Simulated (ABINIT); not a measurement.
# InP (F-43m): a self-consistent loop beyond G0W0, cycle by cycle, part 2 of 2

How far does self-consistency move the gap of InP (F-43m)?

ABINIT 10.8.3; LDA and many-body steps on it, plane waves. Known limits of the many-body steps: not at the basis limit; mesh may overstate the screening; screening runs away on this mesh; no spin-orbit coupling; coarse k mesh.

So far. Step 14 (QSGW, cycle 4): Against the cycle before, the gap moves by −0.065 eV.

### 17. QSGW, cycle 5

This step: QSGW on LDA, plane waves, norm-conserving pseudopotentials.

run.abi

```
acell 3*1.0 Angstrom
rprim 
  -0.000000000000 2.934350000000 2.934350000000
  2.934350000000 -0.000000000000 2.934350000000
  2.934350000000 2.934350000000 -0.000000000000
ntypat 2
znucl 49 15
natom 2
typat 1 2
xred 
  0.000000000000 0.000000000000 0.000000000000
  0.250000000000 0.250000000000 0.250000000000
pp_dirpath "pseudos"
pseudos "In.upf, P.upf"
ecut 33
ngkpt 4 4 4
nshiftk 1
shiftk 0 0 0
kptopt 1
chksymbreak 0
istwfk *1
occopt 1
irdwfk 1
optdriver 4
nband 163
gwcalctyp 28
ecutsigx 33
symsigma 0
nkptgw 8
kptgw 
  0.0000000000 0.0000000000 0.0000000000
  0.2500000000 0.0000000000 0.0000000000
  0.5000000000 0.0000000000 0.0000000000
  0.2500000000 0.2500000000 0.0000000000
  0.5000000000 0.2500000000 0.0000000000
  -0.2500000000 0.2500000000 0.0000000000
  0.5000000000 0.5000000000 0.0000000000
  -0.2500000000 0.5000000000 0.2500000000
bdgw 
  11 23
  11 23
  11 23
  11 23
  11 23
  11 23
  11 23
  11 23
ecuteps 8.3
irdscr 1
ppmodel 1
irdqps 1
rhoqpmix 0.3
indata_prefix "in"
outdata_prefix "out"
tmpdata_prefix "tmp"
```

The run is started by

```
$ OMP_NUM_THREADS=1 mpirun -n 4 abinit run.abi > log
```

It took 9.5 min on 4 MPI ranks of Arm Neoverse V2, shared host; peak memory 1.6 GiB.

Numbers from this step:

```yaml
quasiparticle_gap_on_the_mesh: 1.522 eV
gap_of_the_density_functional_on_the_mesh: 0.4573 eV
k_of_the_valence_top: 0, 0, 0
k_of_the_conduction_bottom: 0, 0, 0
least_direct_quasiparticle_gap_on_the_computed_points: 1.522 eV
```

Against the cycle before, the gap moves by −0.034 eV.

### 18. Screening, 4×4×4 mesh, 163 bands, screening to 225.9 eV

This step: RPA screening on LDA, plane waves, norm-conserving pseudopotentials.

run.abi

```
acell 3*1.0 Angstrom
rprim 
  -0.000000000000 2.934350000000 2.934350000000
  2.934350000000 -0.000000000000 2.934350000000
  2.934350000000 2.934350000000 -0.000000000000
ntypat 2
znucl 49 15
natom 2
typat 1 2
xred 
  0.000000000000 0.000000000000 0.000000000000
  0.250000000000 0.250000000000 0.250000000000
pp_dirpath "pseudos"
pseudos "In.upf, P.upf"
ecut 33
ngkpt 4 4 4
nshiftk 1
shiftk 0 0 0
kptopt 1
chksymbreak 0
istwfk *1
occopt 1
irdwfk 1
optdriver 3
nband 163
ecuteps 8.3
inclvkb 2
awtr 1
symchi 1
gwcalctyp 28
mbpt_sciss 1.014 eV
nqptdm 1
qptdm 
  0 0 0
indata_prefix "in"
outdata_prefix "out"
tmpdata_prefix "tmp"
```

Run time: 9.4 s. Hardware: 4 MPI ranks; peak memory 1.2 GiB; 37 s of CPU time.

Numbers from this step:

```yaml
eps_infinity_with_local_fields_on_this_mesh_along_the_program_s_q_direction: 48.04
the_same_without_local_fields: 49.69
plasma_frequency: 26.64 eV
plane_waves_in_the_screening_matrix: 387
```

This screening uses the functional's bands under a rigid shift, the mean opening of the cycle before.

### 19. Screening, 4×4×4 mesh, 163 bands, screening to 225.9 eV

This step: RPA screening on LDA from quasiparticle energies and orbitals, plane waves, norm-conserving pseudopotentials.

Edit run.abi of step 18 so:

```diff
@@ -29,7 +29,13 @@
 symchi 1
+irdqps 1
 gwcalctyp 28
-mbpt_sciss 1.014 eV
-nqptdm 1
+nqptdm 7
 qptdm 
-  0 0 0
+  0.2500000000 0.0000000000 0.0000000000
+  0.5000000000 0.0000000000 0.0000000000
+  0.2500000000 0.2500000000 0.0000000000
+  0.5000000000 0.2500000000 0.0000000000
+  -0.2500000000 0.2500000000 0.0000000000
+  0.5000000000 0.5000000000 0.0000000000
+  -0.2500000000 0.5000000000 0.2500000000
 indata_prefix "in"
```

mrgscr.stdin

```
2
merged
q0_SCR
out_SCR
1
```

The run is started by

```
$ OMP_NUM_THREADS=1 mpirun -n 4 abinit run.abi > log; mrgscr < mrgscr.stdin
```

Run time: 53 s. Hardware: 4 MPI ranks; peak memory 1.2 GiB.

This step gave:

```
plasma frequency                    : 26.64 eV
plane waves in the screening matrix : 387
```

This screening reads the quasiparticle levels of the cycle before.

### 20. QSGW, cycle 6

This step: QSGW on LDA, plane waves, norm-conserving pseudopotentials.

Edit run.abi of step 19 so:

```diff
@@ -23,12 +23,10 @@
 irdwfk 1
-optdriver 3
+optdriver 4
 nband 163
-ecuteps 8.3
-inclvkb 2
-awtr 1
-symchi 1
-irdqps 1
 gwcalctyp 28
-nqptdm 7
-qptdm 
+ecutsigx 33
+symsigma 0
+nkptgw 8
+kptgw 
+  0.0000000000 0.0000000000 0.0000000000
   0.2500000000 0.0000000000 0.0000000000
@@ -40,2 +38,16 @@
   -0.2500000000 0.5000000000 0.2500000000
+bdgw 
+  11 23
+  11 23
+  11 23
+  11 23
+  11 23
+  11 23
+  11 23
+  11 23
+ecuteps 8.3
+irdscr 1
+ppmodel 1
+irdqps 1
+rhoqpmix 0.3
 indata_prefix "in"
```

The run is started by

```
$ OMP_NUM_THREADS=1 mpirun -n 4 abinit run.abi > log
```

Elapsed: 9.4 min, on 4 MPI ranks; peak memory 1.6 GiB.

Numbers from this step:

```
quasiparticle gap on the mesh                         : 1.509 eV
gap of the density functional on the mesh             : 0.4573 eV
k of the valence top                                  : 0, 0, 0
k of the conduction bottom                            : 0, 0, 0
least direct quasiparticle gap on the computed points : 1.509 eV
```

Against the cycle before, the gap moves by −0.013 eV.

### 21. The runs together

Times are wall times on 4 MPI ranks of Arm Neoverse V2, shared host, good to a factor of about two. A run's time includes the screening step that it read.

```csv
run,mesh,bands,screening cutoff (eV),DFT gap (eV),gap on the mesh (eV),direct (eV),ε∞ used,time
G0W0,4×4×4,163,225.9,0.457,1.309,1.309,125.31,1.7 min
"QSGW, cycle 1",4×4×4,163,225.9,0.457,1.521,1.521,125.31,11 min
"QSGW, cycle 2",4×4×4,163,225.9,0.457,1.669,1.669,48.12,11 min
"QSGW, cycle 3",4×4×4,163,225.9,0.457,1.621,1.621,44.99,10 min
"QSGW, cycle 4",4×4×4,163,225.9,0.457,1.556,1.556,45.91,11 min
"QSGW, cycle 5",4×4×4,163,225.9,0.457,1.522,1.522,47.27,11 min
"QSGW, cycle 6",4×4×4,163,225.9,0.457,1.509,1.509,48.04,10 min
```

### 22. Summary of results

```yaml
g0w0: 1.309 eV
qsgw_cycle_1: 1.521 eV
qsgw_cycle_2: 1.669 eV
qsgw_cycle_3: 1.621 eV
qsgw_cycle_4: 1.556 eV
qsgw_cycle_5: 1.522 eV
qsgw_cycle_6: 1.509 eV
known_limits: not at the basis limit; mesh may overstate the screening; screening runs away on this mesh; no spin-orbit coupling; coarse k mesh
```

**Reading.** Only the bands that the input lists are updated; the others, empty or deep, keep the functional's energies or take a rigid shift. QSGW ends at 1.51 eV, +0.20 eV from G0W0, after 6 cycles that took 62 min beside the first screening; the last moved the gap by 0.013 eV. Bands and cutoff are finite, so the gap is not at the basis limit. The miss can reach some tenths of an eV and take either sign; the mesh is an error of its own. The 4×4×4 mesh is coarse for this cell, which bears on the long-range parts of exchange and screening. For the LDA start: The RPA ε∞ on this mesh reaches over 25; with a narrow direct gap a coarse mesh can overstate it, and the correction is then too small. For the LDA start: On this mesh the RPA ε∞ passes 90, more than nearly any semiconductor shows; a coarse mesh does this where one point with a narrow direct gap carries much weight. The screening is then too strong, and the G0W0 gap should not be taken as the material's. In the updated screening the q = 0 part is built from Kohn-Sham bands under a rigid shift, the other q from the quasiparticle levels. The many-body steps are scalar-relativistic: spin-orbit coupling is not in them.

[Paths, hosts, dates, memory and timing lines, banners, echoed tables and standing remarks are left out of the program output.]

[Logs are printed without paths, hosts, clocks, repeated set-up lines and the standing remarks that a program may print on its own settings, such as how far it seeks lower states.]

[Runs of the session that timed out or met a known fault of the program may be left out.]

[Hosts, paths, dates, database ids (printed as entryN), source tags and the programs' standing remarks are cut or masked in the printed files.]

[G0W0 gaps are taken among the corrected bands and points alone; a level outside them can change the order at an edge.]

[Where the unnamed code stands beside ABINIT at settings called matched, ABINIT's density can come from a denser mesh and the files from another edition; pairs whose starting gaps differed by over 0.03 eV were left out, so agreement reads better than it is.]
